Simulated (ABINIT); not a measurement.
# TaAlO4 (Cmmm): a self-consistent loop beyond G0W0, cycle by cycle, part 2 of 3

Aim: iterate the self-energy on TaAlO4 (Cmmm) and follow the gap from cycle to cycle.

ABINIT 10.8.3; LDA and many-body steps on it, plane waves. Known limits of the many-body steps: not at the basis limit; no spin-orbit coupling; coarse k mesh.

So far. Step 5 (evGW0, cycle 1): Against G0W0 in ABINIT (2×2×4 mesh, 62 bands, screening to 106.1 eV, Godby-Needs plasmon pole), the gap moves by +0.398 eV. This first cycle still uses the starting levels; it takes the full correction, at all points of the mesh, and its linearised value is 3.640 eV. Step 6 (evGW0, cycle 2): Against the cycle before, the gap moves by −0.119 eV.

## (7) evGW0, cycle 3

Level of this step: evGW0 on LDA, plane waves, norm-conserving pseudopotentials (ABINIT).

run.abi reads:

```
acell 3*1.0 Angstrom
rprim 
  3.224356000000 -3.279989000000 0.000000000000
  3.224356000000 3.279989000000 0.000000000000
  0.000000000000 0.000000000000 3.013948000000
ntypat 3
znucl 73 13 8
natom 6
typat 1 2 3 3 3 3
xred 
  0.000000000000 0.000000000000 0.000000000000
  0.500000000000 0.500000000000 0.500000000000
  0.691802000000 0.691802000000 0.000000000000
  0.798437000000 0.201563000000 0.500000000000
  0.201563000000 0.798437000000 0.500000000000
  0.308198000000 0.308198000000 0.000000000000
pp_dirpath "pseudos"
pseudos "Ta.upf, Al.upf, O.upf"
ecut 36
ngkpt 2 2 4
nshiftk 1
shiftk 0 0 0
kptopt 1
chksymbreak 0
istwfk *1
occopt 1
irdwfk 1
optdriver 4
nband 62
gwcalctyp 10
ecutsigx 36
symsigma 1
nkptgw 9
kptgw 
  0.0000000000 0.0000000000 0.0000000000
  0.5000000000 0.0000000000 0.0000000000
  0.5000000000 0.5000000000 0.0000000000
  0.0000000000 0.0000000000 0.2500000000
  0.5000000000 0.0000000000 0.2500000000
  0.5000000000 0.5000000000 0.2500000000
  0.0000000000 0.0000000000 0.5000000000
  0.5000000000 0.0000000000 0.5000000000
  0.5000000000 0.5000000000 0.5000000000
bdgw 
  9 25
  9 25
  9 25
  9 25
  9 25
  9 25
  9 25
  9 25
  9 25
ecuteps 3.9
irdscr 1
ppmodel 1
irdqps 1
indata_prefix "in"
outdata_prefix "out"
tmpdata_prefix "tmp"
```

On the command line:

```bash
> OMP_NUM_THREADS=1 mpirun -n 8 abinit run.abi > log
```

The program printed:

```text
.Version 10.8.3 of ABINIT. v10.8.2 released Aug 2026.

 Symmetries : space group Cm m m (# 65); Bravais oC (1-face-center ortho.)
[... echo of the input left out ...]
== DATASET  1 ==================================================================
-   mpi_nproc: 8, omp_nthreads: 1 (-1 if OMP is not activated)

--- !DatasetInfo
iteration_state: {dtset: 1, }
dimensions: {natom: 6, nkpt: 9, mband: 62, nsppol: 1, nspinor: 1, nspden: 1, mpw: 4468, }
cutoff_energies: {ecut:  36.0, pawecutdg:  -1.0, }
[...]
.  kptgw no:  3; Maximum DeltaE = (   0.001  -0.000) for band index: 17
[...]
.  kptgw no:  8; Maximum DeltaE = (   0.001   0.000) for band index: 17
.  kptgw no:  9; Maximum DeltaE = (   0.007  -0.001) for band index:  6

== END DATASET(S) ==============================================================
================================================================================

 -outvars: echo values of variables after computation  --------
           etotal      0.0000000000E+00
            nband          62
             nkpt           9
          spgroup          65
 [... the other variables as echoed above ...]

 Calculation completed.
```

The job ended after 29 s (8 MPI ranks of Arm Neoverse V1, shared host; peak memory 2.4 GiB; 3.9 min of CPU time).

This step gave:

- quasiparticle gap on the mesh: 3.920 eV
- gap of the density functional on the mesh: 1.715 eV
- k of the valence top: 0, 0, 0
- k of the conduction bottom: 0, 0, 0
- least direct quasiparticle gap on the computed points: 3.920 eV

Against the cycle before, the gap moves by +0.001 eV.

## (8) Screening, 2×2×4 mesh, 62 bands, screening to 106.1 eV

This step: RPA screening on LDA, plane waves, norm-conserving pseudopotentials.

run.abi reads:

```
acell 3*1.0 Angstrom
rprim 
  3.224356000000 -3.279989000000 0.000000000000
  3.224356000000 3.279989000000 0.000000000000
  0.000000000000 0.000000000000 3.013948000000
ntypat 3
znucl 73 13 8
natom 6
typat 1 2 3 3 3 3
xred 
  0.000000000000 0.000000000000 0.000000000000
  0.500000000000 0.500000000000 0.500000000000
  0.691802000000 0.691802000000 0.000000000000
  0.798437000000 0.201563000000 0.500000000000
  0.201563000000 0.798437000000 0.500000000000
  0.308198000000 0.308198000000 0.000000000000
pp_dirpath "pseudos"
pseudos "Ta.upf, Al.upf, O.upf"
ecut 36
ngkpt 2 2 4
nshiftk 1
shiftk 0 0 0
kptopt 1
chksymbreak 0
istwfk *1
occopt 1
irdwfk 1
optdriver 3
nband 62
ecuteps 3.9
inclvkb 2
awtr 1
symchi 1
gwcalctyp 10
mbpt_sciss 2.509 eV
nqptdm 1
qptdm 
  0 0 0
indata_prefix "in"
outdata_prefix "out"
tmpdata_prefix "tmp"
```

The program printed:

```text
.Version 10.8.3 of ABINIT. v10.8.2 released Aug 2026.

 Symmetries : space group Cm m m (# 65); Bravais oC (1-face-center ortho.)
[... echo of the input left out ...]
== DATASET  1 ==================================================================
-   mpi_nproc: 8, omp_nthreads: 1 (-1 if OMP is not activated)

--- !DatasetInfo
iteration_state: {dtset: 1, }
dimensions: {natom: 6, nkpt: 9, mband: 62, nsppol: 1, nspinor: 1, nspden: 1, mpw: 4468, }
cutoff_energies: {ecut:  36.0, pawecutdg:  -1.0, }
electrons: {nelect:   4.00000000E+01, charge:   0.00000000E+00, occopt:   1.00000000E+00, tsmear:   1.00000000E-02, }

 SCREENING: Calculation of the susceptibility and dielectric matrices

 Based on a program developped by R.W. Godby, V. Olevano, G. Onida, and L. Reining.
 Incorporated in ABINIT by V. Olevano, G.-M. Rignanese, and M. Torrent.
.Using double precision arithmetic ; gwpc =  8

[... cell and pseudopotentials left out ...]
--------------------------------------------------------------------------------

 ==== K-mesh for the wavefunctions ====
 Number of points in the irreducible wedge :     9
[... list of points left out ...]
 Together with  8 symmetry operations and time-reversal symmetry
 yields    16 points in the full Brillouin Zone.

 ==== Q-mesh for the screening function ====
 Number of points in the irreducible wedge :     9
[... list of points left out ...]
 Together with  8 symmetry operations and time-reversal symmetry
 yields    16 points in the full Brillouin Zone.

 setmesh: FFT mesh size selected  =    32x   32x   24
          total number of points  =        24576

 vcoul_init : cutoff-mode = AUXILIARY_FUNCTION
 q-points for optical limit:   1
     1)      0.000010    0.000020    0.000030

 Dielectric matrix will be calculated only for some
 selected q points provided by the user through the input variables
 nqptdm and qptdm

- screening: taking advantage of time-reversal symmetry
- Maximum band index for partially occupied states nbvw = 20
- Remaining bands to be divided among processors   nbcw = 42
- Number of bands treated by each node ~5

 rdqps: reading QP wavefunctions of the previous step
        looking for file in_QPS
 file not found, 1st iteration initialized with KS eigenelements

 screening : performing a first self-consistency
 update of the energies in W by a scissor operator
 applying a scissor operator of [eV] :   2.509

 Number of electrons calculated from density =   40.0000; Expected =   40.0000
 average of density, n =  0.092978
 r_s =    1.3693
 omega_plasma =   29.4135 [eV]

 calculating chi0 at frequencies [eV] :
  1    0.000000E+00    0.000000E+00
  2    0.000000E+00    2.941350E+01

--------------------------------------------------------------------------------
  q-point number  1        q = ( 0.000000, 0.000000, 0.000000) [r.l.u.]
--------------------------------------------------------------------------------
[... chi0 elements left out ...]
 For q-point:  0.000010 0.000020 0.000030
  dielectric constant =   4.3527
  dielectric constant without local fields =   4.5920

  Average fulfillment of the sum rule on Im[epsilon] for q-point    1 :     48.58  [%]
[... wings left out ...]
== END DATASET(S) ==============================================================
================================================================================

 -outvars: echo values of variables after computation  --------
           etotal      0.0000000000E+00
            nband          62
             nkpt           9
          spgroup          65
 [... the other variables as echoed above ...]

 Calculation completed.
```

The job ended after 8.3 s (8 MPI ranks; peak memory 1.4 GiB).

Numbers from this step:

```
ε∞ with local fields, on this mesh, along the program's q direction : 4.353
the same without local fields                                       : 4.592
plasma frequency                                                    : 29.41 eV
plane waves in the screening matrix                                 : 161
```

This screening uses the functional's bands under a rigid shift, the mean opening of the cycle before.

## (9) Screening, 2×2×4 mesh, 62 bands, screening to 106.1 eV

This step: RPA screening on LDA from quasiparticle energies, plane waves, norm-conserving pseudopotentials.

run.abi: that of step 8 with these lines changed.

```diff
@@ -33,7 +33,14 @@
 symchi 1
+irdqps 1
 gwcalctyp 10
-mbpt_sciss 2.509 eV
-nqptdm 1
+nqptdm 8
 qptdm 
-  0 0 0
+  0.5000000000 0.0000000000 0.0000000000
+  0.5000000000 0.5000000000 0.0000000000
+  0.0000000000 0.0000000000 0.2500000000
+  0.5000000000 0.0000000000 0.2500000000
+  0.5000000000 0.5000000000 0.2500000000
+  0.0000000000 0.0000000000 0.5000000000
+  0.5000000000 0.0000000000 0.5000000000
+  0.5000000000 0.5000000000 0.5000000000
 indata_prefix "in"
```

mrgscr.stdin reads:

```
2
merged
q0_SCR
out_SCR
1
```

On the command line:

```bash
> OMP_NUM_THREADS=1 mpirun -n 8 abinit run.abi > log; mrgscr < mrgscr.stdin
```

The program printed:

```text
.Version 10.8.3 of ABINIT. v10.8.2 released Aug 2026.

 Symmetries : space group Cm m m (# 65); Bravais oC (1-face-center ortho.)
[... echo of the input left out ...]
== DATASET  1 ==================================================================
-   mpi_nproc: 8, omp_nthreads: 1 (-1 if OMP is not activated)

--- !DatasetInfo
iteration_state: {dtset: 1, }
dimensions: {natom: 6, nkpt: 9, mband: 62, nsppol: 1, nspinor: 1, nspden: 1, mpw: 4468, }
cutoff_energies: {ecut:  36.0, pawecutdg:  -1.0, }
[...]
q-point number  1        q = ( 0.500000, 0.000000, 0.000000) [r.l.u.]
--------------------------------------------------------------------------------
[... chi0 elements left out ...]
  Average fulfillment of the sum rule on Im[epsilon] for q-point    2 :     60.38  [%]

--------------------------------------------------------------------------------
  q-point number  2        q = ( 0.500000, 0.500000, 0.000000) [r.l.u.]
--------------------------------------------------------------------------------
[... chi0 elements left out ...]
  Average fulfillment of the sum rule on Im[epsilon] for q-point    3 :     56.83  [%]

 [... 6 further q-points ...]
```

The job ended after 8.8 s (8 MPI ranks; peak memory 1.3 GiB).

This step gave:

| Property | Result |
| --- | --- |
| plasma frequency | 29.41 eV |
| plane waves in the screening matrix | 161 |

This screening reads the quasiparticle levels of the cycle before.

## (10) evGW, cycle 1

This step: evGW on LDA, plane waves, norm-conserving pseudopotentials.

run.abi: that of step 9 with these lines changed.

```diff
@@ -27,12 +27,10 @@
 irdwfk 1
-optdriver 3
+optdriver 4
 nband 62
-ecuteps 3.9
-inclvkb 2
-awtr 1
-symchi 1
-irdqps 1
 gwcalctyp 10
-nqptdm 8
-qptdm 
+ecutsigx 36
+symsigma 1
+nkptgw 9
+kptgw 
+  0.0000000000 0.0000000000 0.0000000000
   0.5000000000 0.0000000000 0.0000000000
@@ -45,2 +43,16 @@
   0.5000000000 0.5000000000 0.5000000000
+bdgw 
+  9 25
+  9 25
+  9 25
+  9 25
+  9 25
+  9 25
+  9 25
+  9 25
+  9 25
+ecuteps 3.9
+irdscr 1
+ppmodel 1
+irdqps 1
 indata_prefix "in"
```

On the command line:

```bash
> OMP_NUM_THREADS=1 mpirun -n 8 abinit run.abi > log
```

The program printed:

```text
.Version 10.8.3 of ABINIT. v10.8.2 released Aug 2026.

 Symmetries : space group Cm m m (# 65); Bravais oC (1-face-center ortho.)
[... echo of the input left out ...]
== DATASET  1 ==================================================================
-   mpi_nproc: 8, omp_nthreads: 1 (-1 if OMP is not activated)

--- !DatasetInfo
iteration_state: {dtset: 1, }
dimensions: {natom: 6, nkpt: 9, mband: 62, nsppol: 1, nspinor: 1, nspden: 1, mpw: 4468, }
cutoff_energies: {ecut:  36.0, pawecutdg:  -1.0, }
[...]
.  kptgw no:  3; Maximum DeltaE = (   0.198  -0.000) for band index:  5
[...]
.  kptgw no:  8; Maximum DeltaE = (  -0.241  -0.000) for band index:  1
.  kptgw no:  9; Maximum DeltaE = (  -0.236  -0.000) for band index:  2

== END DATASET(S) ==============================================================
================================================================================

 -outvars: echo values of variables after computation  --------
           etotal      0.0000000000E+00
            nband          62
             nkpt           9
          spgroup          65
 [... the other variables as echoed above ...]

 Calculation completed.
```

Elapsed: 29 s, on 8 MPI ranks; peak memory 2.4 GiB; 3.9 min of CPU time.

Numbers from this step:

```
quasiparticle gap on the mesh                         : 4.395 eV
gap of the density functional on the mesh             : 1.715 eV
k of the valence top                                  : 0, 0, 0
k of the conduction bottom                            : 0, 0, 0
least direct quasiparticle gap on the computed points : 4.395 eV
```

Against G0W0 in ABINIT (2×2×4 mesh, 62 bands, screening to 106.1 eV, Godby-Needs plasmon pole), the gap moves by +0.755 eV.

## (11) Screening, 2×2×4 mesh, 62 bands, screening to 106.1 eV

This step: RPA screening on LDA, plane waves, norm-conserving pseudopotentials.

run.abi reads:

```
acell 3*1.0 Angstrom
rprim 
  3.224356000000 -3.279989000000 0.000000000000
  3.224356000000 3.279989000000 0.000000000000
  0.000000000000 0.000000000000 3.013948000000
ntypat 3
znucl 73 13 8
natom 6
typat 1 2 3 3 3 3
xred 
  0.000000000000 0.000000000000 0.000000000000
  0.500000000000 0.500000000000 0.500000000000
  0.691802000000 0.691802000000 0.000000000000
  0.798437000000 0.201563000000 0.500000000000
  0.201563000000 0.798437000000 0.500000000000
  0.308198000000 0.308198000000 0.000000000000
pp_dirpath "pseudos"
pseudos "Ta.upf, Al.upf, O.upf"
ecut 36
ngkpt 2 2 4
nshiftk 1
shiftk 0 0 0
kptopt 1
chksymbreak 0
istwfk *1
occopt 1
irdwfk 1
optdriver 3
nband 62
ecuteps 3.9
inclvkb 2
awtr 1
symchi 1
gwcalctyp 10
mbpt_sciss 2.990 eV
nqptdm 1
qptdm 
  0 0 0
indata_prefix "in"
outdata_prefix "out"
tmpdata_prefix "tmp"
```

The program printed:

```text
.Version 10.8.3 of ABINIT. v10.8.2 released Aug 2026.

 Symmetries : space group Cm m m (# 65); Bravais oC (1-face-center ortho.)
[... echo of the input left out ...]
== DATASET  1 ==================================================================
-   mpi_nproc: 8, omp_nthreads: 1 (-1 if OMP is not activated)

--- !DatasetInfo
iteration_state: {dtset: 1, }
dimensions: {natom: 6, nkpt: 9, mband: 62, nsppol: 1, nspinor: 1, nspden: 1, mpw: 4468, }
cutoff_energies: {ecut:  36.0, pawecutdg:  -1.0, }
[...]
[... chi0 elements left out ...]
 For q-point:  0.000010 0.000020 0.000030
  dielectric constant =   4.2075
  dielectric constant without local fields =   4.4305

  Average fulfillment of the sum rule on Im[epsilon] for q-point    1 :     49.46  [%]
[... wings left out ...]
== END DATASET(S) ==============================================================
================================================================================

 -outvars: echo values of variables after computation  --------
           etotal      0.0000000000E+00
            nband          62
             nkpt           9
          spgroup          65
 [... the other variables as echoed above ...]

 Calculation completed.
```

Run time: 8.3 s. Hardware: 8 MPI ranks; peak memory 1.4 GiB; 66 s of CPU time.

This step gave:

```yaml
eps_infinity_with_local_fields_on_this_mesh_along_the_program_s_q_direction: 4.207
the_same_without_local_fields: 4.431
plasma_frequency: 29.41 eV
plane_waves_in_the_screening_matrix: 161
```

This screening uses the functional's bands under a rigid shift, the mean opening of the cycle before.

## (12) Screening, 2×2×4 mesh, 62 bands, screening to 106.1 eV

This step: RPA screening on LDA from quasiparticle energies, plane waves, norm-conserving pseudopotentials.

run.abi: that of step 11 with these lines changed.

```diff
@@ -33,7 +33,14 @@
 symchi 1
+irdqps 1
 gwcalctyp 10
-mbpt_sciss 2.990 eV
-nqptdm 1
+nqptdm 8
 qptdm 
-  0 0 0
+  0.5000000000 0.0000000000 0.0000000000
+  0.5000000000 0.5000000000 0.0000000000
+  0.0000000000 0.0000000000 0.2500000000
+  0.5000000000 0.0000000000 0.2500000000
+  0.5000000000 0.5000000000 0.2500000000
+  0.0000000000 0.0000000000 0.5000000000
+  0.5000000000 0.0000000000 0.5000000000
+  0.5000000000 0.5000000000 0.5000000000
 indata_prefix "in"
```

mrgscr.stdin is that of step 9.

On the command line:

```bash
> OMP_NUM_THREADS=1 mpirun -n 8 abinit run.abi > log; mrgscr < mrgscr.stdin
```

The program printed:

```text
.Version 10.8.3 of ABINIT. v10.8.2 released Aug 2026.

 Symmetries : space group Cm m m (# 65); Bravais oC (1-face-center ortho.)
[... echo of the input left out ...]
== DATASET  1 ==================================================================
-   mpi_nproc: 8, omp_nthreads: 1 (-1 if OMP is not activated)

--- !DatasetInfo
iteration_state: {dtset: 1, }
dimensions: {natom: 6, nkpt: 9, mband: 62, nsppol: 1, nspinor: 1, nspden: 1, mpw: 4468, }
cutoff_energies: {ecut:  36.0, pawecutdg:  -1.0, }
[...]
q-point number  1        q = ( 0.500000, 0.000000, 0.000000) [r.l.u.]
--------------------------------------------------------------------------------
[... chi0 elements left out ...]
  Average fulfillment of the sum rule on Im[epsilon] for q-point    2 :     61.33  [%]

--------------------------------------------------------------------------------
  q-point number  2        q = ( 0.500000, 0.500000, 0.000000) [r.l.u.]
--------------------------------------------------------------------------------
[... chi0 elements left out ...]
  Average fulfillment of the sum rule on Im[epsilon] for q-point    3 :     57.61  [%]

 [... 6 further q-points ...]
```

Elapsed: 8.9 s, on 8 MPI ranks; peak memory 1.3 GiB; 70 s of CPU time.

This step gave:

* plasma frequency: 29.41 eV
* plane waves in the screening matrix: 161

This screening reads the quasiparticle levels of the cycle before.

## (13) evGW, cycle 2

This step: evGW on LDA, plane waves, norm-conserving pseudopotentials.

run.abi: that of step 12 with these lines changed.

```diff
@@ -27,12 +27,10 @@
 irdwfk 1
-optdriver 3
+optdriver 4
 nband 62
-ecuteps 3.9
-inclvkb 2
-awtr 1
-symchi 1
-irdqps 1
 gwcalctyp 10
-nqptdm 8
-qptdm 
+ecutsigx 36
+symsigma 1
+nkptgw 9
+kptgw 
+  0.0000000000 0.0000000000 0.0000000000
   0.5000000000 0.0000000000 0.0000000000
@@ -45,2 +43,16 @@
   0.5000000000 0.5000000000 0.5000000000
+bdgw 
+  9 25
+  9 25
+  9 25
+  9 25
+  9 25
+  9 25
+  9 25
+  9 25
+  9 25
+ecuteps 3.9
+irdscr 1
+ppmodel 1
+irdqps 1
 indata_prefix "in"
```

On the command line:

```bash
> OMP_NUM_THREADS=1 mpirun -n 8 abinit run.abi > log
```

The program printed:

```text
.Version 10.8.3 of ABINIT. v10.8.2 released Aug 2026.

 Symmetries : space group Cm m m (# 65); Bravais oC (1-face-center ortho.)
[... echo of the input left out ...]
== DATASET  1 ==================================================================
-   mpi_nproc: 8, omp_nthreads: 1 (-1 if OMP is not activated)

--- !DatasetInfo
iteration_state: {dtset: 1, }
dimensions: {natom: 6, nkpt: 9, mband: 62, nsppol: 1, nspinor: 1, nspden: 1, mpw: 4468, }
cutoff_energies: {ecut:  36.0, pawecutdg:  -1.0, }
[...]
.  kptgw no:  3; Maximum DeltaE = (   0.019  -0.000) for band index:  4
[...]
.  kptgw no:  8; Maximum DeltaE = (  -0.033  -0.000) for band index:  2
.  kptgw no:  9; Maximum DeltaE = (  -0.031  -0.000) for band index:  3

== END DATASET(S) ==============================================================
================================================================================

 -outvars: echo values of variables after computation  --------
           etotal      0.0000000000E+00
            nband          62
             nkpt           9
          spgroup          65
 [... the other variables as echoed above ...]

 Calculation completed.
```

Elapsed: 29 s, on 8 MPI ranks; peak memory 2.4 GiB.

This step gave:

* quasiparticle gap on the mesh: 4.455 eV
* gap of the density functional on the mesh: 1.715 eV
* k of the valence top: 0, 0, 0
* k of the conduction bottom: 0, 0, 0
* least direct quasiparticle gap on the computed points: 4.455 eV

Against the cycle before, the gap moves by +0.060 eV.

(Part 2 of 3 ends here.)

[Paths, hosts, dates, memory and timing lines, banners, echoed tables and standing remarks are left out of the program output.]

[Logs are printed without paths, hosts, clocks, repeated set-up lines and the standing remarks that a program may print on its own settings, such as how far it seeks lower states.]

[Runs of the session that timed out or met a known fault of the program may be left out.]

[Hosts, paths, dates, database ids (printed as entryN), source tags and the programs' standing remarks are cut or masked in the printed files.]

[G0W0 gaps are taken among the corrected bands and points alone; a level outside them can change the order at an edge.]

[Where the unnamed code stands beside ABINIT at settings called matched, ABINIT's density can come from a denser mesh and the files from another edition; pairs whose starting gaps differed by over 0.03 eV were left out, so agreement reads better than it is.]
